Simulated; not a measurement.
# Tuning the hybrid under G0W0: Si3N4 (P6_3/m)

Aim: G0W0 for Si3N4 (P6_3/m) as the exact-exchange fraction of the start is raised.

Main program and level: unnamed code; G0W0 on a series of starts, plane waves, PAW.

Report form: the programs' logs are mostly left out.

In doubt: masses and optical values from hybrid runs of this build are listed as unsure, which bears on the screening that GW takes from such a start.

### Step 1. Set-up

The structure is hexagonal, space group P6_3/m (No. 176). The conventional cell has a = 7.604 Å, b = 7.604 Å, c = 2.906 Å, α = 90.00°, β = 90.00°, γ = 120.00°. Si has 4 N at 1.73 to 1.74 Å nearest. Nearest to N lie 3 Si at 1.74 Å. N has 3 Si at 1.73 Å nearest. Farther neighbours and most contacts between anions are not listed.

Coordinates:

```cif
data_structure
_symmetry_space_group_name_H-M 'P 1'
_symmetry_Int_Tables_number 1
_cell_length_a 7.6044
_cell_length_b 7.6044
_cell_length_c 2.9063
_cell_angle_alpha 90.000
_cell_angle_beta 90.000
_cell_angle_gamma 120.000
_cell_volume 145.55
loop_
_atom_site_label
_atom_site_type_symbol
_atom_site_fract_x
_atom_site_fract_y
_atom_site_fract_z
_atom_site_occupancy
Si1 Si 0.76848 0.17456 0.25000 1
Si2 Si 0.59392 0.76848 0.75000 1
Si3 Si 0.82544 0.59392 0.25000 1
Si4 Si 0.23152 0.82544 0.75000 1
Si5 Si 0.40608 0.23152 0.25000 1
Si6 Si 0.17456 0.40608 0.75000 1
N7 N 0.03050 0.33024 0.25000 1
N8 N 0.70026 0.03050 0.75000 1
N9 N 0.66976 0.70026 0.25000 1
N10 N 0.96950 0.66976 0.75000 1
N11 N 0.29974 0.96950 0.25000 1
N12 N 0.33024 0.29974 0.75000 1
N13 N 0.66667 0.33333 0.25000 1
N14 N 0.33333 0.66667 0.75000 1
```

The cell and positions come from the Crystallography Open Database and are kept as given unless a step says otherwise.

### Step 2. Start PBE

G0W0 replaces the xc potential by the self-energy, built once from these orbitals. Only a window of levels is corrected, while the sums run over the empty bands that the input names. This step takes PAW set soft_1 files.

This step: G0W0 on PBE, plane waves, PAW; PAW set soft_1.

File input.yaml:

```yaml
crystal:
  lattice:
    - [7.6044, 0.0, 0.0]
    - [-3.8022, 6.5856035805, 0.0]
    - [0.0, 0.0, 2.9063]
  atoms:
    - { symbol: Si, position: [0.768477, 0.174557, 0.25] }
    - { symbol: Si, position: [0.59392, 0.768477, 0.75] }
    - { symbol: Si, position: [0.825443, 0.59392, 0.25] }
    - { symbol: Si, position: [0.231523, 0.825443, 0.75] }
    - { symbol: Si, position: [0.40608, 0.231523, 0.25] }
    - { symbol: Si, position: [0.174557, 0.40608, 0.75] }
    - { symbol: "N", position: [0.0305, 0.33024, 0.25] }
    - { symbol: "N", position: [0.70026, 0.0305, 0.75] }
    - { symbol: "N", position: [0.66976, 0.70026, 0.25] }
    - { symbol: "N", position: [0.9695, 0.66976, 0.75] }
    - { symbol: "N", position: [0.29974, 0.9695, 0.25] }
    - { symbol: "N", position: [0.33024, 0.29974, 0.75] }
    - { symbol: "N", position: [0.6666666667, 0.3333333333, 0.25] }
    - { symbol: "N", position: [0.3333333333, 0.6666666667, 0.75] }
kpoints:
  mp_grid: { grid: [3, 3, 4] }
hamiltonian:
  xc: pbe
  pseudopotentials: { kind: paw, paw: { folder: soft_1 } }
scf:
  occupations: { method: fixed }
gw:
  n_empty_bands: 607
  ecut_chi: 150.0
  qp_bands: [v4, c4]
  qp_kpoints: band_edges
  screening: { model: contour_deformation }
```

Command:

```console
dft run input.yaml --threads 2 --pin off --max-ram 73728MiB --backend cuda --events-out ev --progress --plain --runs-dir out --devices 1 --max-vram 13GiB
```

Elapsed: 26 s, on 1 × NVIDIA H100 80GB HBM3 (shared by 6 runs) with 2 threads of AMD EPYC 7R13 (Zen 3), shared host; peak memory 1.9 GiB; 36 s of CPU time.

This step gave:

| Property | Result |
| --- | --- |
| bands summed | 639 |
| RPA ε∞ on this mesh (eigenvalues) | 3.994, 3.994, 4.262 |
| plane waves in the screening matrix | 611 |
| q-points in the mesh | 36 |
| G0W0 gap on the mesh | 6.129 eV |
| k of the valence top | 0, 0, 0.25 |
| k of the conduction bottom | 0, 0, 0 |
| starting gap on the mesh | 4.394 eV |
| Z at the valence top | 0.7910 |
| Z at the conduction bottom | 0.8334 |
| least direct G0W0 gap on the computed points | 6.285 eV |

The gap on the mesh goes from 4.39 eV to 6.13 eV, a correction of +1.73 eV. Between the two edge states, bare exchange in place of the xc potential would open the gap by 9.35 eV, and correlation takes back 7.61 eV.

### Step 3. Start PBE with 20 % exact exchange

The share of exact exchange in the start is moved, to follow start and result together. These starts are built on PBE, whatever the semilocal base run was.

This step: G0W0 on PBE with a share 0.2 of exact exchange, plane waves, PAW; PAW set soft_1.

input.yaml: that of step 2 with these lines changed.

```diff
@@ -23,3 +23,3 @@
 hamiltonian:
-  xc: pbe
+  xc: { exchange: pbe, correlation: pbe, exx: { coeff: 0.2 } }
   pseudopotentials: { kind: paw, paw: { folder: soft_1 } }
```

The job ended after 95 s (1 × NVIDIA H100 80GB HBM3 (shared by 6 runs) with 2 threads; peak memory 2.2 GiB).

Numbers from this step:

```
bands summed                                 : 639
RPA ε∞ on this mesh (eigenvalues)            : 3.386, 3.386, 3.574
plane waves in the screening matrix          : 611
q-points in the mesh                         : 36
G0W0 gap on the mesh                         : 6.812 eV
k of the valence top                         : 0, 0, 0.25
k of the conduction bottom                   : 0, 0, 0
starting gap on the mesh                     : 6.164 eV
Z at the valence top                         : 0.8191
Z at the conduction bottom                   : 0.8562
least direct G0W0 gap on the computed points : 6.967 eV
```

Against the run with 3×3×4 mesh, 607 empty bands, screening to 150 eV, PAW set soft_1 files on PBE, the gap moves by +0.68 eV, while the start moved by +1.77 eV.

### Step 4. Start PBE with 35 % exact exchange

This step: G0W0 on PBE with a share 0.35 of exact exchange, plane waves, PAW; PAW set soft_1.

input.yaml: that of step 3 with these lines changed.

```diff
@@ -23,3 +23,3 @@
 hamiltonian:
-  xc: { exchange: pbe, correlation: pbe, exx: { coeff: 0.2 } }
+  xc: { exchange: pbe, correlation: pbe, exx: { coeff: 0.35 } }
   pseudopotentials: { kind: paw, paw: { folder: soft_1 } }
```

Elapsed: 85 s, on 1 × NVIDIA H100 80GB HBM3 (shared by 6 runs) with 2 threads; peak memory 2.2 GiB; 1.7 min of CPU time.

This step gave:

| Item | Value |
| --- | --- |
| bands summed | 639 |
| RPA ε∞ on this mesh (eigenvalues) | 3.065, 3.065, 3.213 |
| plane waves in the screening matrix | 611 |
| G0W0 gap on the mesh | 7.267 eV |
| k of the valence top | 0, 0, 0.25 |
| k of the conduction bottom | 0, 0, 0 |
| starting gap on the mesh | 7.519 eV |
| least direct G0W0 gap on the computed points | 7.418 eV |

Against the run with 3×3×4 mesh, 607 empty bands, screening to 150 eV, PAW set soft_1 files on PBE with 20 % exact exchange, the gap moves by +0.45 eV, while the start moved by +1.36 eV.

### Step 5. Start PBE with 40 % exact exchange

This step: G0W0 on PBE with a share 0.4 of exact exchange, plane waves, PAW; PAW set soft_1.

input.yaml: that of step 4 with these lines changed.

```diff
@@ -23,3 +23,3 @@
 hamiltonian:
-  xc: { exchange: pbe, correlation: pbe, exx: { coeff: 0.35 } }
+  xc: { exchange: pbe, correlation: pbe, exx: { coeff: 0.4 } }
   pseudopotentials: { kind: paw, paw: { folder: soft_1 } }
```

Run time: 68 s. Hardware: 1 × NVIDIA H100 80GB HBM3 (shared by 6 runs) with 2 threads; peak memory 2.2 GiB; 80 s of CPU time.

This step gave:

| Quantity | Value |
| --- | --- |
| bands summed | 639 |
| RPA ε∞ on this mesh (eigenvalues) | 2.975, 2.975, 3.112 |
| plane waves in the screening matrix | 611 |
| G0W0 gap on the mesh | 7.410 eV |
| k of the valence top | 0, 0, 0.25 |
| k of the conduction bottom | 0, 0, 0 |
| starting gap on the mesh | 7.976 eV |
| least direct G0W0 gap on the computed points | 7.559 eV |

Against the run with 3×3×4 mesh, 607 empty bands, screening to 150 eV, PAW set soft_1 files on PBE with 35 % exact exchange, the gap moves by +0.14 eV, while the start moved by +0.46 eV.

### Step 6. Start PBE with 50 % exact exchange

This step: G0W0 on PBE with a share 0.5 of exact exchange, plane waves, PAW; PAW set soft_1.

input.yaml: that of step 5 with these lines changed.

```diff
@@ -23,3 +23,3 @@
 hamiltonian:
-  xc: { exchange: pbe, correlation: pbe, exx: { coeff: 0.4 } }
+  xc: { exchange: pbe, correlation: pbe, exx: { coeff: 0.5 } }
   pseudopotentials: { kind: paw, paw: { folder: soft_1 } }
```

Wall time 66 s (1 × NVIDIA H100 80GB HBM3 (shared by 6 runs) with 2 threads); peak memory 2.2 GiB.

This step gave:

| Property | Result |
| --- | --- |
| bands summed | 639 |
| RPA ε∞ on this mesh (eigenvalues) | 2.815, 2.815, 2.935 |
| plane waves in the screening matrix | 611 |
| G0W0 gap on the mesh | 7.682 eV |
| k of the valence top | 0, 0, 0.25 |
| k of the conduction bottom | 0, 0, 0 |
| starting gap on the mesh | 8.895 eV |
| least direct G0W0 gap on the computed points | 7.828 eV |

Against the run with 3×3×4 mesh, 607 empty bands, screening to 150 eV, PAW set soft_1 files on PBE with 40 % exact exchange, the gap moves by +0.27 eV, while the start moved by +0.92 eV.

### Step 7. Start PBE with 75 % exact exchange

This step: G0W0 on PBE with a share 0.75 of exact exchange, plane waves, PAW; PAW set soft_1.

input.yaml: that of step 6 with these lines changed.

```diff
@@ -23,3 +23,3 @@
 hamiltonian:
-  xc: { exchange: pbe, correlation: pbe, exx: { coeff: 0.5 } }
+  xc: { exchange: pbe, correlation: pbe, exx: { coeff: 0.75 } }
   pseudopotentials: { kind: paw, paw: { folder: soft_1 } }
```

Elapsed: 61 s, on 1 × NVIDIA H100 80GB HBM3 (shared by 6 runs) with 2 threads; peak memory 2.2 GiB; 71 s of CPU time.

This step gave:

- bands summed: 639
- RPA ε∞ on this mesh (eigenvalues): 2.505, 2.505, 2.593
- plane waves in the screening matrix: 611
- G0W0 gap on the mesh: 8.296 eV
- k of the valence top: 0, 0, 0.25
- k of the conduction bottom: 0, 0, 0
- starting gap on the mesh: 11.22 eV
- least direct G0W0 gap on the computed points: 8.434 eV

Against the run with 3×3×4 mesh, 607 empty bands, screening to 150 eV, PAW set soft_1 files on PBE with 50 % exact exchange, the gap moves by +0.61 eV, while the start moved by +2.33 eV.

### Step 8. Start Hartree-Fock

This step: G0W0 on Hartree-Fock, plane waves, PAW; PAW set soft_1.

input.yaml: that of step 7 with these lines changed.

```diff
@@ -23,3 +23,3 @@
 hamiltonian:
-  xc: { exchange: pbe, correlation: pbe, exx: { coeff: 0.75 } }
+  xc: hf
   pseudopotentials: { kind: paw, paw: { folder: soft_1 } }
```

The job ended after 67 s (1 × NVIDIA H100 80GB HBM3 (shared by 6 runs) with 2 threads; peak memory 2.2 GiB; 78 s of CPU time).

Numbers from this step:

```
bands summed                                 : 639
RPA ε∞ on this mesh (eigenvalues)            : 2.242, 2.242, 2.303
plane waves in the screening matrix          : 611
G0W0 gap on the mesh                         : 8.758 eV
k of the valence top                         : 0, 0, 0.25
k of the conduction bottom                   : 0, 0, 0
starting gap on the mesh                     : 13.70 eV
least direct G0W0 gap on the computed points : 8.902 eV
```

Against the run with 3×3×4 mesh, 607 empty bands, screening to 150 eV, PAW set soft_1 files on PBE with 75 % exact exchange, the gap moves by +0.46 eV, while the start moved by +2.48 eV.

### Step 9. The series

All with 3×3×4 mesh, 607 empty bands, screening to 150 eV, PAW set soft_1 files. The hybrids mix exact exchange into PBE; the row at zero is PBE, and that at one is Hartree-Fock, without correlation. Times are wall times on 1 × NVIDIA H100 80GB HBM3 (shared by 6 runs) with 2 threads of AMD EPYC 7R13 (Zen 3), shared host, good to a factor of about two.

| exact-exchange fraction | starting gap (eV) | G0W0 gap (eV) | shift (eV) | mean RPA ε∞ | time |
| --- | --- | --- | --- | --- | --- |
| 0 | 4.39 | 6.13 | +1.73 | 4.08 | 26 s |
| 0.2 | 6.16 | 6.81 | +0.65 | 3.45 | 95 s |
| 0.35 | 7.52 | 7.27 | −0.25 | 3.11 | 85 s |
| 0.4 | 7.98 | 7.41 | −0.57 | 3.02 | 68 s |
| 0.5 | 8.89 | 7.68 | −1.21 | 2.86 | 66 s |
| 0.75 | 11.22 | 8.30 | −2.93 | 2.53 | 61 s |
| 1 | 13.70 | 8.76 | −4.94 | 2.26 | 67 s |

The parts of the quasiparticle energy at the two band edges (eV; QP = start + Σx + Σc − Vxc):

| run | edge | start | Σx | Σc | Vxc | Z | QP |
| --- | --- | --- | --- | --- | --- | --- | --- |
| PBE | valence top | 8.23 | -21.89 | 3.09 | -17.87 | 0.79 | 7.29 |
| PBE | conduction bottom | 12.62 | -7.16 | -4.52 | -12.48 | 0.83 | 13.42 |
| Hartree-Fock | valence top | 4.11 | -22.07 | 2.02 | -22.05 | 0.89 | 6.12 |
| Hartree-Fock | conduction bottom | 18.03 | -6.39 | -3.20 | -6.43 | 0.91 | 14.87 |

For a hybrid start, Vxc holds its share of exact exchange. Where G0W0 reorders the edges (Hartree-Fock), the two states listed lie further apart at the start than the starting gap.

### Step 10. What came out

```yaml
pbe: start 4.39 eV, G0W0 6.13 eV
pbe_with_20_exact_exchange: start 6.16 eV, G0W0 6.81 eV
pbe_with_35_exact_exchange: start 7.52 eV, G0W0 7.27 eV
pbe_with_40_exact_exchange: start 7.98 eV, G0W0 7.41 eV
pbe_with_50_exact_exchange: start 8.89 eV, G0W0 7.68 eV
pbe_with_75_exact_exchange: start 11.22 eV, G0W0 8.30 eV
hartree_fock: start 13.70 eV, G0W0 8.76 eV
known_limits: not at the basis limit; coarse k mesh
```

What this shows: From 0 to 1 the starting gap changes by +9.31 eV and the G0W0 gap by +2.63 eV, while the mean ε∞ goes from 4.08 to 2.26. The correction changes sign near 0.31, where start and G0W0 agree at about 7.14 eV; one over ε∞ there is 0.31. Bands and cutoff are finite, so the gap is not at the basis limit. The miss can reach some tenths of an eV and take either sign; the mesh is an error of its own. The 3×3×4 mesh is coarse for this cell (its supercell is 12 Å along the shortest edge). The RPA ε∞ on it, from the PBE start, is 3.99 and 4.26; such meshes misread the long-range screening, most where the gap is narrow. The program warns that the mesh is coarse for exact exchange, which bears on the hybrid start's gap.

[Paths, hosts, dates, memory and timing lines, banners, echoed tables and standing remarks are left out of the program output.]

[Logs are printed without paths, hosts, clocks, repeated set-up lines and the standing remarks that a program may print on its own settings, such as how far it seeks lower states.]

[Runs of the session that timed out or met a known fault of the program may be left out.]

[Cells called generated may have been cut or substituted from an entry of the Crystallography Open Database or the Materials Project.]

[Hosts, paths, dates, database ids (printed as entryN), source tags and the programs' standing remarks are cut or masked in the printed files.]
